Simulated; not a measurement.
# Lattice dynamics of AlN (P6_3/mmc), part 2 of 2

Wanted: phonon frequencies of AlN (P6_3/mmc) and what follows from them.

DFT LDA, scalar-relativistic, plane waves, PAW; PAW set soft_1.

So far. Step 4 (Tight relaxation): The forces vanish by symmetry and the pressure is -0.002 GPa, within the tolerances set. The cell now holds 9.53 Å³/atom. Step 5 (Linear response at the zone centre): Before it was imposed, the acoustic sum rule was missed by 2.4e-5 eV/Å² and the charge sum rule by 1.3e-4 e. Small misses are needed for a sound result but don't prove that mesh and cutoff are converged. The lowest optical mode is real, 286 cm⁻¹. The relaxed cell has a = 3.276, c = 4.101 Å (conventional setting).

**6. Response at finite wavevector**

Stability and thermal properties need the whole zone. Linear response on a 3×3×4 q mesh gives force constants as far as a supercell of that size would, and the tensors from the zone-centre run are typed in so that the long-range dipole term is interpolated apart.

Input file input.yaml:

```yaml
crystal:
  lattice:
    - [3.2756806184, 0.0, 0.0]
    - [-1.6378403092, 2.8368226302, 0.0]
    - [0.0, 0.0, 4.1006263668]
  atoms:
    - { symbol: Al, position: [0.3333333333, 0.6666666667, 0.75] }
    - { symbol: Al, position: [0.6666666667, 0.3333333333, 0.25] }
    - { symbol: "N", position: [0.3333333333, 0.6666666667, 0.25] }
    - { symbol: "N", position: [0.6666666667, 0.3333333333, 0.75] }
kpoints:
  mp_grid: { grid: [9, 9, 8] }
hamiltonian:
  xc: lda
  pseudopotentials: { kind: paw, paw: { folder: soft_1 }, xc_functional: pbe }
scf:
  occupations: { method: fixed }
output:
  eigenvalues: true
phonons:
  method: dfpt
  qmesh: [3, 3, 4]
  temperatures: { t_max: 1000, t_step: 50 }
  qpath:
    path:
      - [[0.0, 0.0, 0.0], [0.5, 0.0, 0.0], [0.33333333, 0.33333333, 0.0], [0.0, 0.0, 0.0], [0.0, 0.0, 0.5], [0.5, 0.0, 0.5], [0.33333333, 0.33333333, 0.5], [0.0, 0.0, 0.5]]
      - [[0.5, 0.0, 0.5], [0.5, 0.0, 0.0]]
      - [[0.33333333, 0.33333333, 0.5], [0.33333333, 0.33333333, 0.0]]
    npoints: 10
  non_analytic_term:
    high_frequency_dielectric_tensor: [[4.4381, 0.0, 0.0], [0.0, 4.4381, 0.0], [0.0, 0.0, 4.8404]]
    born_effective_charges:
      - { species: Al, tensor: [[2.5317, 0.0, 0.0], [0.0, 2.5317, 0.0], [0.0, 0.0, 3.1101]] }
      - { species: Al, tensor: [[2.5317, 0.0, 0.0], [0.0, 2.5317, 0.0], [0.0, 0.0, 3.1101]] }
      - { species: "N", tensor: [[-2.5317, 0.0, 0.0], [0.0, -2.5317, 0.0], [0.0, 0.0, -3.1101]] }
      - { species: "N", tensor: [[-2.5317, 0.0, 0.0], [0.0, -2.5317, 0.0], [0.0, 0.0, -3.1101]] }
    source: "zone-centre run at this cell"
```

Command:

```
$ dft run input.yaml --threads 4 --pin off --max-ram 10240MiB --backend cpu --events-out ev --progress --plain --runs-dir out
```

Numbers of over 12 decimals in the logs are rounded to 6 here.

The program printed:

```text
Warning: phonons: the dynamical matrix that this run interpolates holds no multipole term above the dipole-dipole one, and a site of this crystal is no centre of inversion, so its interpolated transverse optical and acoustic branches and sound speeds can stay off near Gamma, and the density of states and the thermodynamics with them. What a run solves at a wave vector of phonons.qpoints, Gamma apart, where the deck admits one, is free of this, and under fd what a larger phonons.supercell samples
[...]
Crystal: 4 atoms, lattice volume = 38.105 Å³
Basis set: ecut = 420 eV, 745 PW (Γ), exchange–correlation on 48×48×60 points (8 copies of the dense FFT grid, shifted against one another)
Bands: 12, of which v1, the nominal top of the filled ones, is band 8 counted from 1 (7 counted from 0)
Symmetry: 24 space group operations
k-points: 60 of 648
[...]
SCF iter   1: F=—  HF=-1782.321081 eV  |F-HF|=—  |Δ(HF+E_count)|=         —  Δρ=1.38e-1  dr2=8.69e0  ethr=3.10e-3  ⟨swp⟩=4.7  Hψ=3842  notcnv=0  defer=61
[...]
SCF iter   8: F=-1779.352991 eV  HF=-1779.352991 eV  |F-HF|=4.55e-13  |Δ(HF+E_count)|=  3.48e-11  Δρ=5.46e-8  dr2=9.92e-13  ethr=1.00e-12  ⟨swp⟩=6.3  Hψ=4087  notcnv=0
SCF 1 converged in 8 iterations: F = -1779.352991 eV  dr2 = 9.92e-13
[...]
DFPT response loops at q = (0, 0, 0) (fractional): preconditioner auto → none (the input reference at scf.mixing.eps_inf says where Resta's filter doesn't serve); β = 0.50; Broyden in place of MSR1
[...]
SCF converged after 8 iterations
Free energy (F): -1779.352991 eV
[...]
Internal energy: -1779.352991 eV  (E = F + TS)
E sigma→0 (E₀):  -1779.352991 eV
Fermi energy:    9.192620 eV
[...]
--- Band table (eV; the first three rows and the last of 60) ---
  k-point 0: bands = [... 4 lower, 5.8040, 7.5577, 7.5577, 9.1926, 12.8120, 13.7930, 17.4625, 17.4625]
  k-point 1: bands = [... 4 lower, 5.8640, 7.4861, 7.4861, 8.7775, 13.1431, 13.9731, 17.3252, 17.3252]
  k-point 2: bands = [... 4 lower, 6.0381, 7.2822, 7.2822, 7.8241, 13.8510, 14.4482, 17.1577, 17.1577]
  k-point 59: bands = [... 4 lower, 3.8740, 3.8740, 8.3825, 8.3825, 16.0740, 16.0740, 17.6127, 17.6127]
--- Phonons (Γ-DFPT): 4 representative perturbations + reference (Σ response iterations 12) ---
  ASR residual: 2.435e-5 → 0.000e0 eV/Å²; symmetrization residual: 1.098e-6 eV/Å²
  ASR residual per site (eV/Å²): 7.27e-6 7.27e-6 2.44e-5 2.44e-5
[...]
--- Phonons (arbitrary-q DFPT): 9 irreducible q on the 3×3×4 mesh ---
  q = [0.0000, 0.0000, 0.0000] (star 1, of the zone-centre solve; hermiticity 1.18e-7, symmetrization 3.73e-14): -0.00 0.00 0.00 285.84 338.09 338.09 417.61 685.93 685.93 687.60 701.76 701.76
  q = [0.0000, 0.0000, 0.2500] (star 2, 4 solved perturbations in 592 linear systems a pass and spin channel, the states on 200 of 648 k-point pairs; hermiticity 7.60e-8, symmetrization 8.95e-12): 150.42 150.42 188.20 322.49 322.49 408.74 685.01 685.01 691.38 696.39 696.39 779.02
[...]
q = [0.0000, 0.3333, 0.0000] (star 6, 6 solved perturbations on 225 of 648 k-point pairs; hermiticity 9.39e-8, symmetrization 4.98e-15): 149.96 234.16 370.36 375.70 393.68 407.69 497.27 634.12 651.88 703.10 716.62 844.73
[...]
sum rule: each row above includes the acoustic sum rule's correction from the zone centre's row sums; it moved no ω² by more than (0.69 cm⁻¹)²
  mesh force constants: q→R imaginary residual 0.00e0; ASR residual 2.435e-5 → 0.000e0 eV/Å²; symmetrization residual 3.197e-14 eV/Å²
  interpolated dispersion: 94 rows × 12 modes
  density of states and harmonic sums: on the 24×24×16 q-mesh, interpolated from the force constants of a 3×3×4 supercell (with the dipole–dipole term of supplied tensors)
  largest difference from the sums on the solved wave vectors: F 1.39e-2 eV, S 2.12e-5 and C_V 7.02e-6 eV/K
  zero-point energy: 0.377548 eV/cell   skipped modes (ω ≤ 0): 3   left out of the sums: 2.71e-5 of the cell's modes: C_V's classical limit lies that fraction below 3 k_B per atom; for a crystal, a wire or a layer, F and S can be off by more, and a phonons.interpolated_qmesh denser along its periods is the remedy for the sampling
```

It took 76 s on 4 threads of Arm Neoverse V1, shared host; peak memory 0.73 GiB.

Numbers from this step:

```
sum-rule residual before enforcement                    : 2.44e-5 eV/Å²
lowest frequency on the path                            : 0 cm⁻¹
highest frequency on the path or at a solved wavevector : 935.4 cm⁻¹
mean frequency                                          : 507.5 cm⁻¹
Debye temperature (second moment)                       : 1008 K
logarithmic mean frequency                              : 465.4 cm⁻¹
lowest mode on the q mesh (acoustic modes at Γ apart)   : 150.0 cm⁻¹
zero-point energy per atom                              : 94.39 meV
heat capacity at 300 K                                  : 15.57 J/(mol atoms K)
vibrational entropy at 300 K                            : 10.63 J/(mol atoms K)
```

Frequencies (cm⁻¹) solved at each irreducible wavevector; negative means imaginary. Frequencies by wavevector, by row:

```csv
q in reciprocal lattice units,star,mode 1,mode 2,mode 3,mode 4,mode 10,mode 11,mode 12
0 0 0,1,0,0,0,285.8,687.6,701.8,701.8
0 0 0.25,2,150.4,150.4,188.2,322.5,696.4,696.4,779
0 0 -0.5,1,264.2,264.2,264.2,264.2,687.4,727.5,727.5
0 0.3333 0,6,150,234.2,370.4,375.7,703.1,716.6,844.7
0 0.3333 0.25,12,230,230.3,337.4,379.7,707.1,734.8,833.5
0 0.3333 -0.5,6,271.6,271.6,328.9,328.9,683.6,787.4,787.4
0.3333 0.3333 0,2,285.1,314.3,314.3,469.3,715.4,715.4,763.9
0.3333 0.3333 0.25,4,293,293,345.3,446.9,726.2,726.2,751.1
0.3333 0.3333 -0.5,2,277.8,277.8,400.2,400.2,715.2,727.5,727.5
```

Interpolated from a 3×3×4 q mesh, with the LO-TO term (at Γ the limit along the path; where Γ stands inside the path, tables give the limit on arrival). Phonon branches along the path, in cm⁻¹:

```csv
point,branch 1,branch 2,branch 3,branch 4,branch 9,branch 10,branch 11,branch 12
Γ,0,0,0,286,688,702,702,935
halfway,123,194,287,359,666,702,712,883
M,171,275,350,426,631,722,739,767
halfway,231,286,340,452,644,716,730,766
K,285,314,314,469,652,715,715,764
halfway,167,214,312,382,667,703,711,864
Γ,0,0,0,286,688,702,702,935
halfway,150,150,188,322,691,696,696,779
A,264,264,264,264,687,687,728,728
halfway,260,260,311,311,684,684,798,798
L,291,291,344,344,683,683,749,749
halfway,279,279,380,380,699,699,742,742
H,278,278,400,400,715,715,728,728
halfway,257,257,333,333,688,688,795,795
A,264,264,264,264,687,687,728,728
jump to L,291,291,344,344,683,683,749,749
halfway,245,274,329,406,650,710,750,765
M,171,275,350,426,631,722,739,767
jump to H,278,278,400,400,715,715,728,728
halfway,293,293,345,447,672,726,726,751
K,285,314,314,469,652,715,715,764
```

Tetrahedra on a 24×24×16 mesh, mean over bins of 10 cm-1. Interpolated from a 3×3×4 q mesh. Table of phonon density of states by wavenumber; read off at these points:

```csv
wavenumber (cm⁻¹),phonon density of states (1/cm⁻¹/cell)
5,0
35,1.5e-4
65,6.5e-4
105,0.00166
135,0.00296
165,0.005
195,0.00769
225,0.0106
265,0.0222
275,0.0296
295,0.0182
325,0.0205
345,0.0245
355,0.0222
385,0.0178
425,0.0254
455,0.0216
485,0.0170
515,0.0161
555,0.00821
585,0.0168
615,0.00993
645,0.0119
675,0.0298
715,0.0461
745,0.0183
775,0.0138
805,0.00851
835,0.00602
875,0.00315
905,0.00132
935,1.0e-5
```

The partial phonon density of states has structure finer than the step of the table below, so its rows give means over 50 cm⁻¹, whole bins alone (the curve runs from -10 to 971 cm⁻¹). Peaks (cm⁻¹: height): Al 273.8: 0.0248, 347.8: 0.0198, 421.9: 0.0128, 588.5: 0.00799, 681.0: 0.00741; N 428.1: 0.0124, 711.9: 0.0377.

Phonopy on the run's constants, 19x19x13 mesh, Gaussian sigma 7.0 cm-1. Interpolated from a 3×3×4 q mesh. Partial phonon density of states against wavenumber; means over each step; values in 1/cm⁻¹/cell:

```csv
wavenumber (cm⁻¹),Al,N
50,2.8e-4,1.4e-4
100,0.00109,5.1e-4
150,0.00286,0.00120
200,0.00603,0.00206
250,0.0145,0.00271
300,0.0171,0.00263
350,0.0176,0.00405
400,0.0117,0.00828
450,0.0113,0.0107
500,0.00999,0.00635
550,0.00560,0.00445
600,0.00593,0.00814
650,0.00412,0.0122
700,0.00584,0.0281
750,0.00199,0.0164
800,0.00205,0.00733
850,0.00145,0.00347
900,5.5e-4,0.00115
```

Harmonic thermodynamic functions per atom, from the density of states. Interpolated from a 3×3×4 q mesh. Thermodynamic functions, by row:

```csv
T (K),F_vib (meV/atom),S (J/mol-atom/K),C_V (J/mol-atom/K)
0,94.39,0,0
50,94.37,0.127,0.417
100,94.11,1.081,2.975
200,90.93,5.388,10.23
300,82.64,10.63,15.57
400,69.01,15.59,18.75
500,50.52,19.99,20.64
600,27.75,23.87,21.81
700,1.2,27.29,22.57
800,-28.69,30.34,23.09
900,-61.58,33.08,23.46
1000,-97.18,35.57,23.73
```

Harmonic mean-square displacement, third of the trace. Interpolated from a 3×3×4 q mesh. Mean square displacements, by row:

```csv
T (K),Al1 U_eq (Å²),Al2 U_eq (Å²),N3 U_eq (Å²),N4 U_eq (Å²)
0,0.0018,0.0018,0.00232,0.00232
100,0.00196,0.00196,0.00244,0.00244
300,0.00324,0.00324,0.0034,0.0034
600,0.00579,0.00579,0.00557,0.00557
```

Symmetry leaves 9 wavevectors to solve. The lowest mode among them, the acoustic zeros apart, lies at q = (0, 0.333, 0) and is real, 150 cm⁻¹.

**7. Outcome**

```json
{
  "space group after relaxation (within 0.01 Å)": "P6_3/mmc",
  "volume per atom": "9.53 Å³",
  "gap on the k-mesh": "3.62 eV",
  "highest optical mode at the zone centre (no LO-TO term)": "702 cm⁻¹",
  "top of the zone-centre spectrum with the field": "935 cm⁻¹",
  "lowest optical zone-centre mode": "286 cm⁻¹",
  "mean high-frequency dielectric constant": "4.57",
  "mean static dielectric constant": "18.2",
  "largest Born charge (third of the trace)": "2.72 e",
  "lowest mode on the q mesh (acoustic modes at Γ apart)": "150 cm⁻¹",
  "highest frequency on the path or at a solved wavevector": "935 cm⁻¹",
  "zero-point energy per atom": "94.4 meV",
  "heat capacity at 300 K": "15.6 J/(mol atoms K)",
  "vibrational entropy at 300 K": "10.6 J/(mol atoms K)",
  "Debye temperature (second moment)": "1008 K",
  "imaginary modes on the 3×3×4 q mesh": "none"
}
```

The structure is a minimum as far as tested: no mode is imaginary at the 9 irreducible wavevectors of the 3×3×4 mesh, and the softest away from the acoustic zeros lies at 150 cm⁻¹. Without the field, the optical modes at Γ span 286 to 702 cm⁻¹. The highest mode in this list at Γ, 701.8 cm⁻¹, is mostly motion of N (79 % of the kinetic energy). With the macroscopic field of the longitudinal modes the top of the zone-centre spectrum lies at 935 cm⁻¹, against 702 cm⁻¹ without it. Lattice motion raises the mean dielectric constant from 4.572 to 18.17. The strongest infrared line is at 686 cm⁻¹. Averaged over orientations, the strongest Raman line at 532 nm and 300 K is at 702 cm⁻¹. The program warns that the interpolation holds no quadrupole term, so branches close to Γ can be off in this crystal. The PAW files were made for PBE and serve the other functionals too. These are harmonic frequencies at zero temperature: anharmonic shifts, linewidths and thermal expansion are left out.

[Logs are printed without paths, hosts, clocks, repeated set-up lines and the standing remarks that a program may print on its own settings, such as how far it seeks lower states.]

[Hosts, paths, dates, database ids (printed as entryN), source tags and the programs' standing remarks are cut or masked in the printed files.]
